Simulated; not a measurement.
# Zn_i (4-fold void) in ZnP2O6 (C2/c): charge-transition levels and formation energies

Charge states of Zn_i (4-fold void) in ZnP2O6 (C2/c), set against the band edges. Model: a cell of 72 host atoms with 1 Zn put in.

Program: an electronic-structure code. Level of theory: place-levels on PBEsol runs: charge-transition levels and formation energies with image-charge correction and potential alignment at the atomic sites. Results are calculated unless marked as measured.

## (1) Set-up

The cell holds 73 atoms: 9 Zn, 16 P and 48 O. Its edges and angles: a = 10.196 Å, b = 9.464 Å, c = 13.214 Å, α = 50.2°, β = 61.9°, γ = 84.4°. It derives from ZnP2O6 (space group C2/c). Nearest the centre at fractional (0.968, 0.282, 0.218): Zn73 at 0.00 Å, O63 at 2.28 Å, O59 at 2.28 Å, O35 at 2.29 Å, O37 at 2.29 Å, O47 at 2.57 Å, O41 at 2.57 Å, P19 at 2.82 Å.

Screening for the image-charge correction: ε∞ = (2.92, 3.00, 2.95), ε0 = principal values (6.01, 7.97, 7.97), from a response run on this crystal (DFPT, PBEsol) at that run's own cell.

The cell's shortest repeat is 9.5 Å.

## (2) The runs of each charge state

Levels follow from differences of total energies between charge states, each relaxed by itself.

Random displacements of about 0.05 Å break the site symmetry at the start, so that the relaxation can reach a distorted minimum if there is one. Forces are taken at one point at (¼, ¼, ¼). The cell holds 1 electron more than the neutral one, with a uniform background that keeps it neutral on the whole. The electron count is odd, so at least one spin is unpaired; this run locks the moment at 1 μB.

The sampling was tested on the host first: at the k-points planned (1x1x1 shifted 0.25 0.25 0.25) its energy lies 0.001 eV an atom from the dense-mesh value, under the bound of 0.02 eV set for this test; that bounds the host's error, not the defect's.

One of the inputs; charge, spin and start change from state to state.

qm1_M1.relax/input.yaml reads:

```yaml
crystal:
  lattice:
    - [-1.57311879, 8.88955154, 4.73855647]
    - [8.20324943, 0.0, 4.7203215]
    - [9.77636822, 8.88955154, -0.01823498]
  atoms:
    - { symbol: Zn, position: [0.18413438, 0.06586562, 0.43413438] }
    - { symbol: Zn, position: [0.18413438, 0.06586562, 0.93413438] }
[... 2 atom lines left out ...]
    - { symbol: Zn, position: [0.31586562, 0.43413438, 0.06586562] }
[... 2 atom lines left out ...]
    - { symbol: Zn, position: [0.81586562, 0.93413438, 0.56586562] }
    - { symbol: P, position: [0.21996012, 0.02428816, 0.1899619] }
[... 1 atom line left out ...]
    - { symbol: P, position: [0.71996012, 0.52428816, 0.1899619] }
[... 3 atom lines left out ...]
    - { symbol: P, position: [0.9399619, 0.31578982, 0.46996012] }
    - { symbol: P, position: [0.9399619, 0.31578982, 0.96996012] }
[... 2 atom lines left out ...]
    - { symbol: P, position: [0.78003988, 0.97571184, 0.3100381] }
[... 1 atom line left out ...]
    - { symbol: P, position: [0.0600381, 0.68421018, 0.03003988] }
[... 3 atom lines left out ...]
    - { symbol: O, position: [0.14922367, 0.0433204, 0.10707653] }
[... 5 atom lines left out ...]
    - { symbol: O, position: [0.85707653, 0.45037941, 0.39922367] }
[... 2 atom lines left out ...]
    - { symbol: O, position: [0.35077633, 0.4566796, 0.89292347] }
    - { symbol: O, position: [0.85077633, 0.9566796, 0.39292347] }
[... 1 atom line left out ...]
    - { symbol: O, position: [0.14292347, 0.54962059, 0.10077633] }
[... 3 atom lines left out ...]
    - { symbol: O, position: [0.19737734, 0.14712822, 0.22947684] }
[... 5 atom lines left out ...]
    - { symbol: O, position: [0.97947684, 0.1760176, 0.44737734] }
[... 2 atom lines left out ...]
    - { symbol: O, position: [0.09663666, 0.44198595, 0.90989306] }
[... 4 atom lines left out ...]
    - { symbol: O, position: [0.65989306, 0.30148433, 0.34663666] }
[... 3 atom lines left out ...]
    - { symbol: O, position: [0.90336334, 0.55801405, 0.09010694] }
[... 3 atom lines left out ...]
    - { symbol: O, position: [0.84010694, 0.19851567, 0.15336334] }
[... 9 atom lines left out ...]
    - { symbol: Zn, position: [0.968488, 0.281512, 0.218488] }
  host:
    repeats: [1, 1, 1]
    atoms:
      - { symbol: Zn, position: [0.18413438, 0.06586562, 0.43413438] }
      - { symbol: Zn, position: [0.18413438, 0.06586562, 0.93413438] }
      # ... 70 more atoms of the perfect host
total_charge: -1
basis:
  ecutwfc: 420
  xc_grid: 2
hamiltonian:
  xc: pbesol
kpoints:
  mp_grid: { grid: [1, 1, 1], shift: [0.25, 0.25, 0.25] }
magnetization:
  spin_polarized: true
  initial_magnetization: 1
  spin_locking: { lock_magnetization: hard }
scf:
  occupations: { method: fixed }
  max_iter: 100
output:
  forces: true
  charged_corrections:
    epsilon: [2.92, 3.0, 2.95]
    static_epsilon: [[6.07, 0.0, -0.33], [0.0, 7.97, 0.0], [-0.33, 0.0, 7.91]]
    defect_position: [0.968488, 0.281512, 0.218488]
relax:
  f_tol: 0.02
  max_steps: 80
  random_displacement: { amplitude: 0.05, seed: 282 }
checkpoint:
  write: "../qm1_M1.relax.run"
  compress: false
  write_wavefunctions: true
  write_every: 100000
```

Launch:

```bash
$ dft run input.yaml --threads 4 --pin off --max-ram 7536MiB --backend cpu --events-out ev --progress --plain --runs-dir out
```

The relaxed structure is kept and the sampling changed to a 2×2×2 shifted mesh.

The run of this state that the levels use, under PBEsol:

qm1_M1.point/input.yaml reads:

```yaml
crystal:
  checkpoint: "../qm1_M1.relax.run"
  host: checkpoint
total_charge: -1
basis:
  ecutwfc: 420
  xc_grid: 2
hamiltonian:
  xc: pbesol
kpoints:
  mp_grid: { grid: [2, 2, 2], shift: [0.5, 0.5, 0.5] }
magnetization:
  spin_polarized: true
  initial_magnetization: 1
  spin_locking: { lock_magnetization: hard }
scf:
  occupations: { method: fermi_dirac, width: 0.01 }
  max_iter: 100
output:
  forces: true
  eigenvalues: true
  charged_corrections:
    epsilon: [2.92, 3.0, 2.95]
    static_epsilon: [[6.07, 0.0, -0.33], [0.0, 7.97, 0.0], [-0.33, 0.0, 7.91]]
    defect_position: [0.968488, 0.281512, 0.218488]
  eigenstates: { localisation: true }
  populations: true
  efg: {}
checkpoint:
  read: "../qm1_M1.relax.run"
  write: "../qm1_M1.point.run"
  compress: false
  write_wavefunctions: false
  write_every: 100000
```

Relaxations under PBEsol at one point at (¼, ¼, ¼); times on 4 threads of Intel Xeon Platinum 8259CL at 2.50GHz (Skylake/Cascade Lake), shared host:

| charge | moment (μB) | occupations | outcome | steps | largest displacement against the far atoms (Å) | time |
| --- | --- | --- | --- | --- | --- | --- |
| −1 | 1 | fixed | converged | 21 | 0.65 | 8 min |
| 0 | 0 | fixed | converged | 20 | 0.59 | 3.8 min |
| +1 | 1 | fixed | converged | 8 | 0.52 | 3.3 min |
| +2 | 0 | fixed | converged | 8 | 0.67 | 1.9 min |

Single points under PBEsol at a 2×2×2 shifted mesh; times on 4 threads of Intel Xeon Platinum 8259CL at 2.50GHz (Skylake/Cascade Lake), shared host:

| charge | moment (μB) | occupations | outcome | time |
| --- | --- | --- | --- | --- |
| −1 | 1 | fermi-dirac | converged | 3.2 min |
| 0 | 0 | fermi-dirac | converged | 86 s |
| +1 | 1 | fermi-dirac | converged | 3.8 min |
| +2 | 0 | fermi-dirac | converged | 78 s |

Distances (Å) from Zn73 to the nearest atoms after relaxation with PBEsol:

| charge | moment (μB) | 1. | 2. | 3. | 4. | 5. | 6. |
| --- | --- | --- | --- | --- | --- | --- | --- |
| −1 | 1 | O 2.23 | O 2.32 | Zn 2.37 | O 2.48 | O 2.65 | O 2.74 |
| 0 | 0 | O 2.25 | O 2.35 | Zn 2.40 | O 2.48 | O 2.63 | O 2.71 |
| +1 | 1 | O 2.16 | O 2.16 | O 2.23 | O 2.23 | O 2.77 | O 2.77 |
| +2 | 0 | O 1.95 | O 1.95 | O 2.00 | O 2.00 | O 2.93 | O 2.93 |

## (3) Placing the levels, PBEsol

A charged cell interacts with its images and the background, and its potential has another zero than the host's. place-levels removes the first by a point-charge model, screened by the static dielectric constant since the ions have relaxed around the charge, and the second by comparing potentials at atoms far from the defect.

The host is a run of the defect-free crystal in the same cutoffs, grids and k-points, so that basis and sampling errors cancel in part in the differences. Its band edges come from a run of the primitive cell that searches the zone for them. The host is run in a cell of 36 atoms on a matching mesh. Chemical potentials are energies per atom of Zn (hcp), run with the same functional and cutoff.

levels.point.yaml reads:

```yaml
host:
  run: host.point.run
  levels_from: { run: edges.point.run }
states: [qm1_M1.point.run, q0.point.run, qp1_M1.point.run, qp2.point.run]
geometry_from:
  qm1_M1.point.run: qm1_M1.relax.run
  q0.point.run: q0.relax.run
  qp1_M1.point.run: qp1_M1.relax.run
  qp2.point.run: qp2.relax.run
  host.point.run: host.relax.run
chemical_potentials:
  Zn:
    energy: -3280.903852
    dataset: "<sha256 of the dataset>"
epsilon: [2.92, 3.0, 2.95]
static_epsilon:
  - [6.07, 0.0, -0.33]
  - [0.0, 7.97, 0.0]
  - [-0.33, 0.0, 7.91]
vertical:
  - { from: qm1_M1.point.run, to: qm1_M1.point_neutral.run }
  - { from: qp1_M1.point.run, to: qp1_M1.point_neutral.run }
  - { from: qp2.point.run, to: qp2.point_neutral.run }
```

Launch:

```bash
$ dft place-levels levels.point.yaml -- --threads 4 --pin off --max-ram 7536MiB
```

Numbers of over 12 decimals in the logs are rounded to 6 here.

What it wrote:

```text
[... repeated set-up lines and file paths are left out, and long positions are rounded to six places ...]
(+2/+1) 3.699 eV above the valence edge, 1.124 eV under the conduction edge; not on the lower envelope
(+1/0) 3.691 eV above the valence edge, 1.133 eV under the conduction edge; not on the lower envelope
(0/-1) 4.866 eV above the valence edge (+5.678 eV without the band-filling correction), in the conduction band
(+2/0) 3.695 eV above the valence edge, 1.128 eV under the conduction edge: charges between them are lowest nowhere
formation energy of charge +2: -3.894 eV with the Fermi level at the valence edge
formation energy of charge +1: -0.195 eV with the Fermi level at the valence edge
formation energy of charge 0: +3.496 eV with the Fermi level at the valence edge
formation energy of charge -1: +8.362 eV with the Fermi level at the valence edge
vertical -1 to 0: no energy, since no alignment is typed
  the change from vertical[0].from (qm1_M1.point.run) to vertical[0].to (qm1_M1.point_neutral.run): by its potential at epsilon [2.92, 3, 2.95] it stands at 0.790 0.380 0.472, with an rms radius of about 5.1 Å (3.0 2.9 3.0 Å across the planes of the cell's [...]
vertical +1 to 0: no energy, since no alignment is typed
  the change from vertical[1].from (qp1_M1.point.run) to vertical[1].to (qp1_M1.point_neutral.run): by its spins about the atoms it stands at 0.994 0.228 0.245, with an rms radius of about 2.5 Å (1.4 1.5 1.4 Å across the planes of the cell's vectors); [...]
vertical +2 to 0: no energy, since no alignment is typed
  the change from vertical[2].from (qp2.point.run) to vertical[2].to (qp2.point_neutral.run): by its potential at epsilon [2.92, 3, 2.95] it stands at 0.982 0.226 0.231, with an rms radius of about 3.9 Å (2.3 2.2 2.3 Å across the planes of the cell's [...]
  edges by pbesol of host.levels_from (edges.point.run), its mesh sampled to repeats of 29.96 Å (the valence edge +0.046 eV and the conduction edge -0.388 eV from those of the host's own run), gap 4.823 eV; the host is sampled to repeats of 20.39 Å
  the defect's cells are sampled to repeats of 20.39 Å, like sampling
  charge +2: -68329.3475 eV with its correction of +1.478 eV, at epsilon [[6.07, 0, -0.33], [0, 7.97, 0], [-0.33, 0, 7.91]], aligned at sites: +0.1357 eV, mean over 37 atomic sites at or beyond 4.73 Å from the defect at [0.9685, 0.2815, 0.2185], with [...]
  charge +1: -68321.3278 eV with its correction of +0.500 eV, at epsilon [[6.07, 0, -0.33], [0, 7.97, 0], [-0.33, 0, 7.91]], aligned at sites: +0.1986 eV, mean over 37 atomic sites at or beyond 4.73 Å from the defect at [0.9685, 0.2815, 0.2185], with [...]
  charge 0: +0.000 eV for its dipole among its images, +0.009 omitted
  charge -1: -68303.3183 eV with its correction of -0.114 eV, at epsilon [[6.07, 0, -0.33], [0, 7.97, 0], [-0.33, 0, 7.91]], aligned at sites: +0.4160 eV, mean over 37 atomic sites at or beyond 4.73 Å from the defect at [0.9685, 0.2815, 0.2185], with [...]
  of states[3] (qp2.point.run): it parts from the run at its places by a charge that spreads by about 2.2 Å along one vector (1.2 Å or more is wide), by its potential at epsilon [2.92, 3, 2.95], taken for that of held ions (one typed too small widens it), [...]
  of states[2] (qp1_M1.point.run): it parts from the run at its places by a charge that spreads by about 1.5 Å along one vector (1.2 Å or more is wide), by the spins about the atoms, where the cell does not tell a trapped carrier from a band state. [...]
  of states[1] (q0.point.run): its displacements don't fall off away from the defect: farther atoms stand 0.077 Å off the host's places. [...]
  of states[0] (qm1_M1.point.run): it parts from the run at its places by a charge that spreads by about 2.9 Å along one vector (1.2 Å or more is wide), by its potential at epsilon [2.92, 3, 2.95], taken for that of held ions (one typed too small widens it), [...]
  of vertical[0].from (qm1_M1.point.run): its displacements don't fall off away from the defect: farther atoms stand 0.086 Å off the host's places. [...]
  of vertical[0].to (qm1_M1.point_neutral.run): its displacements don't fall off away from the defect: farther atoms stand 0.086 Å off the host's places. [...]
  of vertical[1].from (qp1_M1.point.run): its displacements don't fall off away from the defect: farther atoms stand 0.035 Å off the host's places. [...]
  of vertical[1].to (qp1_M1.point_neutral.run): its displacements don't fall off away from the defect: farther atoms stand 0.035 Å off the host's places. [...]
  of vertical[2].from (qp2.point.run): its displacements don't fall off away from the defect: farther atoms stand 0.041 Å off the host's places. [...]
  of vertical[2].to (qp2.point_neutral.run): its displacements don't fall off away from the defect: farther atoms stand 0.041 Å off the host's places. [...]
```

Elapsed: 0.79 s, on 4 threads of Intel Xeon Platinum 8259CL at 2.50GHz (Skylake/Cascade Lake), shared host.

Under PBEsol the gap is 4.82 eV, (+2/+1) 3.70, (+1/0) 3.69, (0/−1) 4.87 (outside the gap) (with band filling) eV; the steps are inverted, so the lowest state changes at (+2/0) 3.70 eV.

Levels between the charges placed, in eV above the valence top:

|  | gap (eV) | (+2/+1) | (+1/0) | (0/−1) |
| --- | --- | --- | --- | --- |
| PBEsol | 4.82 | 3.70 | 3.69 | 4.87 |

Corrections by state:

| charge | moment (μB) | image terms and alignment (eV) | band filling (eV) | ε used | over the lowest of its charge, as the program ranks them, band filling apart (eV) |
| --- | --- | --- | --- | --- | --- |
| +2 | 0.0 | 1.478 | - | principal values (6.01, 7.97, 7.97) | 0.000 |
| +1 | 1.0 | 0.500 | - | principal values (6.01, 7.97, 7.97) | 0.000 |
| 0 | 0.0 | 0.000 | - | - | 0.000 |
| −1 | 1.0 | -0.114 | -0.812 | principal values (6.01, 7.97, 7.97) | 0.000 |

The charged structures listed were also run neutral, and place-levels reads from each pair, by the potential or the spins, how wide the charge is by which they differ; that can be the carrier of either run.

| charge | rms radius (Å) | spread where it is widest against the cell (Å) | wide from (Å) | reading |
| --- | --- | --- | --- | --- |
| +2 | 3.9 | 2.19 | 1.20 | wide |
| +1 | 2.5 | 1.54 | 1.20 | wide |
| −1 | 5.1 | 2.89 | 1.20 | wide |

The neutral runs of these pairs need not share the spin of the lowest neutral state, and very wide values only mean spread over the cell.

From the program's caveats on the states, each cut to its opening words:

- charge +2: it parts from the run at its places by a charge that spreads by about 2.2 Å along one vector (1.2 Å or more is wide), by its potential at epsilon [2.92, 3, [...]
- charge +2: its displacements don't fall off away from the defect: farther atoms stand 0.041 Å off the host's places
- charge +1 (1 μB): it parts from the run at its places by a charge that spreads by about 1.5 Å along one vector (1.2 Å or more is wide), by the spins about the atoms, where the [...]
- charge +1 (1 μB): its displacements don't fall off away from the defect: farther atoms stand 0.035 Å off the host's places
- charge 0: its displacements don't fall off away from the defect: farther atoms stand 0.077 Å off the host's places
- charge −1 (1 μB): it parts from the run at its places by a charge that spreads by about 2.9 Å along one vector (1.2 Å or more is wide), by its potential at epsilon [2.92, 3, [...]
- charge −1 (1 μB): a band-filling correction moves a carrier to the host's band edge, which changes its energy by -0.812 eV
- charge −1 (1 μB): its displacements don't fall off away from the defect: farther atoms stand 0.086 Å off the host's places
- charge −1 (1 μB): its moments are held at its close (magnetization.spin_locking), by a field of 0.172 eV a Bohr magneton, and its energy and levels are of the state that this [...]

Chemical potentials of the elements' reference phases, run alike. Formation energy by charge state (elemental references; gap 4.82 eV):

| charge | at valence top (eV) | at conduction bottom (eV) | correction included (eV) |
| --- | --- | --- | --- |
| +2 | -3.89 | 5.75 | 1.48 |
| +1 | -0.19 | 4.63 | 0.50 |
| 0 | 3.50 | 3.50 | 0.00 |
| −1 | 8.36 | 3.54 | -0.93 |

Fermi level (eV), lowest formation energy (eV) and a bar from the least value:
```
     0.00      -3.89 
     0.44      -3.02 ####
     0.88      -2.14 #######
     1.31      -1.27 ###########
     1.75      -0.39 ##############
     2.19       0.49 ##################
     2.63       1.37 #####################
     3.07       2.25 #########################
     3.51       3.12 ############################
     3.95       3.50 ##############################
     4.39       3.50 ##############################
     4.82       3.50 ##############################
```

(Part 1 of 2 ends here.)

[Logs are printed without paths, hosts, clocks, repeated set-up lines and the standing remarks that a program may print on its own settings, such as how far it seeks lower states.]

[Hosts, paths, dates, database ids (printed as entryN), source tags and the programs' standing remarks are cut or masked in the printed files.]

[Where a table of states has a column of steps, it counts the stored structures, which are thinned; the runs took as many ionic steps or more.]

[A defect's name tells the site on which it was built; relaxed atoms can leave that site.]

[For some hosts the program warned that the k-mesh of the response run may be too coarse for force constants and the static dielectric constant; such warnings are not shown here.]
